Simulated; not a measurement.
# Meshes and cutoff for the phonons of RbCl (Pm-3m)

Aim: how dense must the meshes and how high the cutoff be for the phonons of RbCl (Pm-3m)?

Calculated with an electronic-structure code; DFT LDA, scalar-relativistic, plane waves, PAW; PAW set soft_1.

Report form: the programs' logs are mostly left out.

### Step 1. The structure

Symmetry: Pm-3m, No. 221, cubic system. The conventional cell has a = 3.785 Å, b = 3.785 Å, c = 3.785 Å, α = 90.00°, β = 90.00°, γ = 90.00°. Nearest to Rb lie 8 Cl at 3.28 Å. Cl has 8 Rb at 3.28 Å nearest. Farther neighbours and most contacts between anions are not listed.

### Step 2. Tight relaxation

Phonons need a cell at rest on their own settings, so the relaxation is repeated with tight tolerances on forces and stress on the k mesh and occupations of the first response run.

File input.yaml:

```yaml
crystal:
  lattice:
    - [3.7848793224, 0.0, 0.0]
    - [0.0, 3.7848793224, 0.0]
    - [0.0, 0.0, 3.7848793224]
  atoms:
    - { symbol: Rb, position: [0.0, 0.0, 0.0] }
    - { symbol: Cl, position: [0.5, 0.5, 0.5] }
kpoints:
  mp_grid: { grid: [8, 8, 8] }
hamiltonian:
  xc: lda
  pseudopotentials: { kind: paw, paw: { folder: soft_1 }, xc_functional: pbe }
scf:
  occupations: { method: fixed }
output:
  forces: true
  stress: true
  eigenvalues: true
relax:
  adjacent_minimum: "off"
  f_tol: 0.001
  max_steps: 60
  cell: { stress_tol: 0.01 }
```

The run is started by

```bash
dft run input.yaml --threads 4 --pin off --max-ram 10240MiB --backend cpu --events-out ev --progress --plain --runs-dir out
```

It took 1.2 s on 4 threads of Arm Neoverse V1, shared host; peak memory 0.43 GiB; 4.1 s of CPU time.

Little changed from the start: no atom moved by 0.005 Å and no cell edge by 0.1 %.

This step gave:

| Item | Value |
| --- | --- |
| pressure | 0.005657 GPa |
| gap on the k-mesh | 5.104 eV |
| volume per atom | 27.11 Å³ |
| direct gap on mesh | 5.176 eV |

The forces vanish by symmetry and the pressure is 0.006 GPa, within the tolerances set. The cell now holds 27.11 Å³/atom.

### Step 3. Phonons on a q mesh

Stability and thermal properties need the whole zone. Linear response on a 4×4×4 q mesh gives force constants as far as a supercell of that size would, and the tensors from the zone-centre run are typed in so that the long-range dipole term is interpolated apart.

input.yaml, the sections that differ from step 2:

```yaml
output:
  eigenvalues: true
phonons:
  method: dfpt
  qmesh: [4, 4, 4]
  temperatures: { t_max: 1000, t_step: 50 }
  qpath:
    path:
      - [[0.0, 0.0, 0.0], [0.0, 0.5, 0.0], [0.5, 0.5, 0.0], [0.0, 0.0, 0.0], [0.5, 0.5, 0.5], [0.0, 0.5, 0.0]]
      - [[0.5, 0.5, 0.5], [0.5, 0.5, 0.0]]
    npoints: 10
  non_analytic_term:
    high_frequency_dielectric_tensor: [[2.9028, 0.0, 0.0], [0.0, 2.9028, 0.0], [0.0, 0.0, 2.9028]]
    born_effective_charges:
      - { species: Rb, tensor: [[1.2341, 0.0, 0.0], [0.0, 1.2341, 0.0], [0.0, 0.0, 1.2341]] }
      - { species: Cl, tensor: [[-1.2341, 0.0, 0.0], [0.0, -1.2341, 0.0], [0.0, 0.0, -1.2341]] }
    source: "zone-centre run at this cell"
# crystal, kpoints, hamiltonian, scf: as in step 2
# relax: removed
```

It took 79 s on 4 threads; peak memory 0.85 GiB; 5.1 min of CPU time.

Numbers from this step:

```yaml
sum_rule_residual_before_enforcement: 3.75e-5 eV/Å²
lowest_frequency_on_the_path: 0 cm⁻¹
point_group: m-3m
highest_frequency_on_the_path_or_at_a_solved_wavevector: 182.8 cm⁻¹
mean_frequency: 102.7 cm⁻¹
debye_temperature_second_moment: 202 K
logarithmic_mean_frequency: 95.6 cm⁻¹
highest_optical_mode_at_the_zone_centre_no_lo_to_term: 120.0 cm⁻¹
lowest_optical_zone_centre_mode: 120.0 cm⁻¹
lowest_mode_on_the_q_mesh_acoustic_modes_at_gamma_apart: 39.47 cm⁻¹
zero_point_energy_per_atom: 19.1 meV
heat_capacity_at_300_k: 24.38 J/(mol atoms K)
vibrational_entropy_at_300_k: 44.66 J/(mol atoms K)
```

Frequencies (cm⁻¹) solved at each irreducible wavevector; negative means imaginary. Frequencies by wavevector, by row:

```csv
q in reciprocal lattice units,star,mode 1,mode 2,mode 3,mode 4,mode 5,mode 6
0 0 0,1,0,0,0,120,120,120
0 0 0.25,6,39.5,39.5,76.2,113.8,113.8,177.4
0 0 -0.5,3,60.3,60.3,104.6,104.6,113.1,167.6
0 0.25 0.25,12,48,59.3,89.3,107.9,135.5,156.6
0 0.25 -0.5,12,57.9,74.3,95.2,100.2,131.6,157.1
0 -0.5 -0.5,3,55.3,79,79,95.5,148.7,148.7
0.25 0.25 0.25,8,66.8,66.8,88.2,131.6,131.6,143.8
0.25 0.25 -0.5,12,72.7,74.5,88.8,127.1,129.2,151.1
0.25 -0.5 -0.5,6,73.2,82.6,82.6,125.4,146.5,146.5
-0.5 -0.5 -0.5,1,86.2,86.2,86.2,144.3,144.3,144.3
```

Interpolated from a 4×4×4 q mesh, with the LO-TO term (at Γ the limit along the path; where Γ stands inside the path, tables give the limit on arrival). Phonon branches along the path, in cm⁻¹:

```csv
point,branch 1,branch 2,branch 3,branch 4,branch 5,branch 6
Γ,0,0,0,120,120,183
halfway,40,40,76,114,114,177
X,60,60,105,105,113,168
halfway,58,74,95,100,132,157
M,55,79,79,96,149,149
halfway,48,59,89,108,136,157
Γ,0,0,0,120,120,183
halfway,67,67,88,132,132,144
R,86,86,86,144,144,144
halfway,73,74,89,127,129,151
X,60,60,105,105,113,168
jump to R,86,86,86,144,144,144
halfway,73,83,83,125,146,146
M,55,79,79,96,149,149
```

Symmetry leaves 10 wavevectors to solve. The lowest mode among them, the acoustic zeros apart, lies at q = (0, 0, 0.25) and is real, 39.5 cm⁻¹.

### Step 4. Another q mesh, q mesh 2×2×2

The q mesh is changed to 2×2×2, to see how far the force constants must reach.

input.yaml, as its differences from that of step 3:

```diff
@@ -19,3 +19,3 @@
   method: dfpt
-  qmesh: [4, 4, 4]
+  qmesh: [2, 2, 2]
   temperatures: { t_max: 1000, t_step: 50 }
```

Wall time 16 s (4 threads); peak memory 0.63 GiB.

Numbers from this step:

```
mean frequency                                        : 102.1 cm⁻¹
Debye temperature (second moment)                     : 201 K
logarithmic mean frequency                            : 94.9 cm⁻¹
lowest mode on the q mesh (acoustic modes at Γ apart) : 55.3 cm⁻¹
zero-point energy per atom                            : 18.98 meV
heat capacity at 300 K                                : 24.39 J/(mol atoms K)
vibrational entropy at 300 K                          : 44.85 J/(mol atoms K)
```

Frequencies (cm⁻¹) solved at each irreducible wavevector; negative means imaginary. Frequencies by wavevector, by row:

```csv
q in reciprocal lattice units,star,mode 1,mode 2,mode 3,mode 4,mode 5,mode 6
0 0 0,1,0,0,0,120,120,120
0 0 -0.5,3,60.3,60.3,104.6,104.6,113.1,167.6
0 -0.5 -0.5,3,55.3,79,79,95.5,148.7,148.7
-0.5 -0.5 -0.5,1,86.2,86.2,86.2,144.3,144.3,144.3
```

Interpolated from a 2×2×2 q mesh, rough between the solved points, with the LO-TO term (at Γ the limit along the path; where Γ stands inside the path, tables give the limit on arrival). Phonon branches along the path, in cm⁻¹:

| point | branch 1 | branch 2 | branch 3 | branch 4 | branch 5 | branch 6 |
| --- | --- | --- | --- | --- | --- | --- |
| Γ | 0 | 0 | 0 | 120 | 120 | 183 |
| halfway | 39 | 39 | 75 | 114 | 114 | 178 |
| X | 60 | 60 | 105 | 105 | 113 | 168 |
| halfway | 58 | 74 | 95 | 100 | 131 | 156 |
| M | 55 | 79 | 79 | 96 | 149 | 149 |
| halfway | 48 | 57 | 89 | 108 | 136 | 156 |
| Γ | 0 | 0 | 0 | 120 | 120 | 183 |
| halfway | 64 | 64 | 90 | 129 | 129 | 144 |
| R | 86 | 86 | 86 | 144 | 144 | 144 |
| halfway | 73 | 73 | 88 | 121 | 132 | 150 |
| X | 60 | 60 | 105 | 105 | 113 | 168 |
| jump to R | 86 | 86 | 86 | 144 | 144 | 144 |
| halfway | 73 | 82 | 82 | 123 | 147 | 147 |
| M | 55 | 79 | 79 | 96 | 149 | 149 |

The mean frequency is 102.1 cm⁻¹, -0.6 cm⁻¹ against the base run.

The highest branch reaches 183 cm⁻¹ on this path, at Γ. No branch goes imaginary on this path.

### Step 5. Another q mesh, k-mesh 9×9×9, q mesh 3×3×3

The q mesh is changed to 3×3×3, to see how far the force constants must reach; the k mesh is 9×9×9, against 8×8×8 in the base run, so that the q mesh divides it.

input.yaml, as its differences from that of step 4:

```diff
@@ -9,3 +9,3 @@
 kpoints:
-  mp_grid: { grid: [8, 8, 8] }
+  mp_grid: { grid: [9, 9, 9] }
 hamiltonian:
@@ -19,3 +19,3 @@
   method: dfpt
-  qmesh: [2, 2, 2]
+  qmesh: [3, 3, 3]
   temperatures: { t_max: 1000, t_step: 50 }
```

Elapsed: 38 s, on 4 threads; peak memory 0.91 GiB; 2.5 min of CPU time.

Frequencies (cm⁻¹) solved at each irreducible wavevector; negative means imaginary. Frequencies by wavevector, by row:

```csv
q in reciprocal lattice units,star,mode 1,mode 2,mode 3,mode 4,mode 5,mode 6
0 0 0,1,0,0,0,120,120,120
0 0 0.3333,6,50,50,95.1,109.8,109.8,173.4
0 0.3333 0.3333,12,54.4,70.3,94.2,101.3,142.3,148.6
0.3333 0.3333 0.3333,8,78,78,84.4,137.9,137.9,140.5
```

The mean frequency is 102.6 cm⁻¹, -0.1 cm⁻¹ against the base run, whose k mesh differs too.

### Step 6. Another q mesh, k-mesh 12×12×12, q mesh 6×6×6

The q mesh is changed to 6×6×6, to see how far the force constants must reach; the k mesh is 12×12×12, against 8×8×8 in the base run, so that the q mesh divides it.

input.yaml, as its differences from that of step 5:

```diff
@@ -9,3 +9,3 @@
 kpoints:
-  mp_grid: { grid: [9, 9, 9] }
+  mp_grid: { grid: [12, 12, 12] }
 hamiltonian:
@@ -19,3 +19,3 @@
   method: dfpt
-  qmesh: [3, 3, 3]
+  qmesh: [6, 6, 6]
   temperatures: { t_max: 1000, t_step: 50 }
```

Wall time 11 min (4 threads); peak memory 2.4 GiB; 44 min of CPU time.

Frequencies (cm⁻¹) solved at each irreducible wavevector; negative means imaginary. Frequencies by wavevector, by row:

| q in reciprocal lattice units | star | mode 1 | mode 2 | mode 3 | mode 4 | mode 5 | mode 6 |
| --- | --- | --- | --- | --- | --- | --- | --- |
| 0 0 0 | 1 | 0 | 0 | 0 | 120 | 120 | 120 |
| 0 0 0.1667 | 6 | 27.2 | 27.2 | 53.3 | 117.1 | 117.1 | 180.4 |
| 0 0 0.3333 | 6 | 50 | 50 | 95.1 | 109.8 | 109.8 | 173.4 |
| 0 0 -0.5 | 3 | 60.3 | 60.3 | 104.6 | 104.6 | 113.1 | 167.6 |
| 0 0.1667 0.1667 | 12 | 35.9 | 43.4 | 67.6 | 114.2 | 128 | 169.3 |
| 0 0.1667 0.3333 | 24 | 51.2 | 59.5 | 94.8 | 107.2 | 124.3 | 163.4 |
| 0 0.1667 -0.5 | 12 | 59.1 | 68.5 | 102.5 | 102.6 | 120.9 | 162.2 |
| 0 0.3333 0.3333 | 12 | 54.4 | 70.3 | 94.2 | 101.3 | 142.3 | 148.6 |
| 0 0.3333 -0.5 | 12 | 56.6 | 77.9 | 87.3 | 97.9 | 140.7 | 152.4 |
| 0 -0.5 -0.5 | 3 | 55.3 | 79 | 79 | 95.5 | 148.7 | 148.7 |
| 0.1667 0.1667 0.1667 | 8 | 49.7 | 49.7 | 74.7 | 125.7 | 125.7 | 159.8 |
| 0.1667 0.1667 0.3333 | 24 | 61 | 61.6 | 93.1 | 120.2 | 123.8 | 156.1 |
| 0.1667 0.1667 -0.5 | 12 | 67.3 | 67.8 | 96.8 | 116.7 | 119.8 | 157.9 |
| 0.1667 0.3333 0.3333 | 24 | 64.7 | 72.9 | 90.7 | 116.8 | 140.9 | 145.4 |
| 0.1667 0.3333 -0.5 | 24 | 65.8 | 78.4 | 86.4 | 114.2 | 139.4 | 150.4 |
| 0.1667 -0.5 -0.5 | 6 | 65.1 | 80.8 | 80.8 | 112.5 | 147.6 | 147.6 |
| 0.3333 0.3333 0.3333 | 8 | 78 | 78 | 84.4 | 137.9 | 137.9 | 140.5 |
| 0.3333 0.3333 -0.5 | 12 | 78.3 | 80.6 | 85.1 | 136.2 | 137.5 | 146.9 |
| 0.3333 -0.5 -0.5 | 6 | 80.2 | 84.4 | 84.4 | 135.7 | 145.4 | 145.4 |
| -0.5 -0.5 -0.5 | 1 | 86.2 | 86.2 | 86.2 | 144.3 | 144.3 | 144.3 |

The mean frequency is 102.7 cm⁻¹, +0.0 cm⁻¹ against the base run, whose k mesh differs too.

### Step 7. The series together

Times are for 4 threads of Arm Neoverse V1, shared host. The series side by side:

```
no.  q mesh    k-mesh  mean frequency (cm⁻¹)  zero-point energy per atom (meV)  lowest frequency on the path (cm⁻¹)    time  memory (GiB)
  1   2×2×2     8×8×8                  102.1                             18.98                                    0    16 s          0.63
  2   3×3×3     9×9×9                  102.6                             19.09                                    0    38 s          0.91
  3   6×6×6  12×12×12                  102.7                              19.1                                    0  11 min           2.4
```

The runs together. The phonon density of states by wavenumber; read off at these points; values in 1/cm⁻¹/cell:

```
wavenumber (cm⁻¹)  2×2×2, 8×8×8  3×3×3, 9×9×9  6×6×6, 12×12×12
              1.0             0             0                0
              5.0        8.0e-5        7.0e-5           7.0e-5
             11.0        4.6e-4        5.1e-4           4.8e-4
             15.0       0.00109       0.00103           9.6e-4
             21.0       0.00242       0.00232          0.00225
             25.0       0.00369       0.00344          0.00332
             31.0       0.00608       0.00572          0.00554
             35.0       0.00834       0.00775          0.00758
             41.0        0.0130        0.0121           0.0119
             45.0        0.0174        0.0163           0.0161
             51.0        0.0284        0.0266           0.0264
             55.0        0.0488        0.0466           0.0460
             57.0        0.0808        0.0790           0.0783
             61.0        0.0687        0.0673           0.0675
             65.0        0.0554        0.0553           0.0554
             69.0        0.0533        0.0528           0.0531
             75.0        0.0557        0.0574           0.0580
             77.0        0.0615        0.0602           0.0616
             79.0        0.0573        0.0593           0.0637
             85.0        0.0717        0.0899           0.0845
             89.0        0.0477        0.0517           0.0524
             91.0        0.0564        0.0522           0.0515
             95.0        0.0398        0.0416           0.0402
             99.0        0.0341        0.0332           0.0324
            105.0        0.0511        0.0444           0.0425
            109.0        0.0449        0.0431           0.0417
            115.0        0.0517        0.0532           0.0515
            119.0        0.0519        0.0533           0.0536
            123.0        0.0424        0.0461           0.0454
            129.0        0.0404        0.0403           0.0411
            133.0        0.0404        0.0386           0.0415
            139.0        0.0395        0.0362           0.0403
            143.0        0.0434        0.0443           0.0520
            147.0        0.0894        0.0844           0.0733
            149.0        0.0755        0.0916           0.0721
            153.0        0.0356        0.0404           0.0370
            159.0        0.0248        0.0258           0.0266
            163.0        0.0213        0.0223           0.0236
            169.0        0.0139        0.0143           0.0147
            173.0       0.00906       0.00903          0.00929
            179.0       0.00452       0.00445          0.00455
            183.0        7.0e-5        9.0e-5           1.0e-4
```

The runs together, line C_V. C_V against temperature; values in J/mol-atom/K:

```
temperature (K)  2×2×2, 8×8×8  3×3×3, 9×9×9  6×6×6, 12×12×12
              0             0             0                0
             50          13.1          13.0             13.0
            100          20.6          20.6             20.6
            150          22.9          22.8             22.8
            200          23.7          23.7             23.7
            250          24.2          24.1             24.1
            300          24.4          24.4             24.4
            350          24.5          24.5             24.5
            400          24.6          24.6             24.6
            450          24.7          24.7             24.7
            500          24.7          24.7             24.7
            550          24.8          24.8             24.8
            600          24.8          24.8             24.8
            650          24.8          24.8             24.8
            700          24.8          24.8             24.8
            750          24.9          24.9             24.9
            800          24.9          24.9             24.9
            850          24.9          24.9             24.9
            900          24.9          24.9             24.9
            950          24.9          24.9             24.9
           1000          24.9          24.9             24.9
```

### Step 8. Another k mesh, k-mesh 2×2×2, q mesh 2×2×2

The k mesh is changed to 2×2×2 on a small fixed q mesh, to find the coarsest that serves.

input.yaml, the sections that differ from step 6:

```yaml
kpoints:
  mp_grid: { grid: [2, 2, 2] }
phonons:
  method: dfpt
  dielectric: true
  rigid_motions: translations
  qmesh: [2, 2, 2]
  temperatures: { t_max: 1000, t_step: 50 }
  qpath:
    path:
      - [[0.0, 0.0, 0.0], [0.0, 0.5, 0.0], [0.5, 0.5, 0.0], [0.0, 0.0, 0.0], [0.5, 0.5, 0.5], [0.0, 0.5, 0.0]]
      - [[0.5, 0.5, 0.5], [0.5, 0.5, 0.0]]
    npoints: 10
# crystal, hamiltonian, scf, output: as in step 6
```

Elapsed: 5.8 s, on 4 threads; peak memory 0.48 GiB; 18 s of CPU time.

The run finished; it serves as a test, and its numbers are not taken as the result.

### Step 9. Another k mesh, k-mesh 4×4×4, q mesh 2×2×2

The k mesh is changed to 4×4×4 on a small fixed q mesh, to find the coarsest that serves.

input.yaml, as its differences from that of step 8:

```diff
@@ -9,3 +9,3 @@
 kpoints:
-  mp_grid: { grid: [2, 2, 2] }
+  mp_grid: { grid: [4, 4, 4] }
 hamiltonian:
```

Wall time 8 s (4 threads); peak memory 0.5 GiB; 27 s of CPU time.

The run finished; it serves as a test, and its numbers are not taken as the result.

### Step 10. Another k mesh, k-mesh 6×6×6, q mesh 2×2×2

The k mesh is changed to 6×6×6 on a small fixed q mesh, to find the coarsest that serves.

input.yaml, as its differences from that of step 9:

```diff
@@ -9,3 +9,3 @@
 kpoints:
-  mp_grid: { grid: [4, 4, 4] }
+  mp_grid: { grid: [6, 6, 6] }
 hamiltonian:
```

Wall time 13 s (4 threads); peak memory 0.56 GiB; 47 s of CPU time.

The highest optical mode at the zone centre (no LO-TO term) is 120.0 cm⁻¹, -0.0 cm⁻¹ against the base run.

### Step 11. Another k mesh, q mesh 2×2×2

The k mesh is changed to 8×8×8 on a small fixed q mesh, to find the coarsest that serves.

input.yaml, as its differences from that of step 10:

```diff
@@ -9,3 +9,3 @@
 kpoints:
-  mp_grid: { grid: [6, 6, 6] }
+  mp_grid: { grid: [8, 8, 8] }
 hamiltonian:
```

Run time: 19 s. Hardware: 4 threads; peak memory 0.64 GiB; 72 s of CPU time.

Frequencies (cm⁻¹) solved at each irreducible wavevector; negative means imaginary. Frequencies by wavevector, by row:

| q in reciprocal lattice units | star | mode 1 | mode 2 | mode 3 | mode 4 | mode 5 | mode 6 |
| --- | --- | --- | --- | --- | --- | --- | --- |
| 0 0 0 | 1 | 0 | 0 | 0 | 120 | 120 | 120 |
| 0 0 -0.5 | 3 | 60.3 | 60.3 | 104.6 | 104.6 | 113.1 | 167.6 |
| 0 -0.5 -0.5 | 3 | 55.3 | 79 | 79 | 95.5 | 148.7 | 148.7 |
| -0.5 -0.5 -0.5 | 1 | 86.2 | 86.2 | 86.2 | 144.3 | 144.3 | 144.3 |

The highest optical mode at the zone centre (no LO-TO term) is 120.0 cm⁻¹, +0.0 cm⁻¹ against the base run.

### Step 12. Another k mesh, k-mesh 12×12×12, q mesh 2×2×2

The k mesh is changed to 12×12×12 on a small fixed q mesh, to find the coarsest that serves.

input.yaml, as its differences from that of step 11:

```diff
@@ -9,3 +9,3 @@
 kpoints:
-  mp_grid: { grid: [8, 8, 8] }
+  mp_grid: { grid: [12, 12, 12] }
 hamiltonian:
```

The job ended after 47 s (4 threads; peak memory 0.96 GiB).

Frequencies (cm⁻¹) solved at each irreducible wavevector; negative means imaginary. Frequencies by wavevector, by row:

```
q in reciprocal lattice units  star  mode 1  mode 2  mode 3  mode 4  mode 5  mode 6
                        0 0 0     1       0       0       0     120     120     120
                     0 0 -0.5     3    60.3    60.3   104.6   104.6   113.1   167.6
                  0 -0.5 -0.5     3    55.3      79      79    95.5   148.7   148.7
               -0.5 -0.5 -0.5     1    86.2    86.2    86.2   144.3   144.3   144.3
```

The highest optical mode at the zone centre (no LO-TO term) is 120.0 cm⁻¹, +0.0 cm⁻¹ against the base run.

(Continued in part 2 of 2.)

[Logs are printed without paths, hosts, clocks, repeated set-up lines and the standing remarks that a program may print on its own settings, such as how far it seeks lower states.]

[Hosts, paths, dates, database ids (printed as entryN), source tags and the programs' standing remarks are cut or masked in the printed files.]
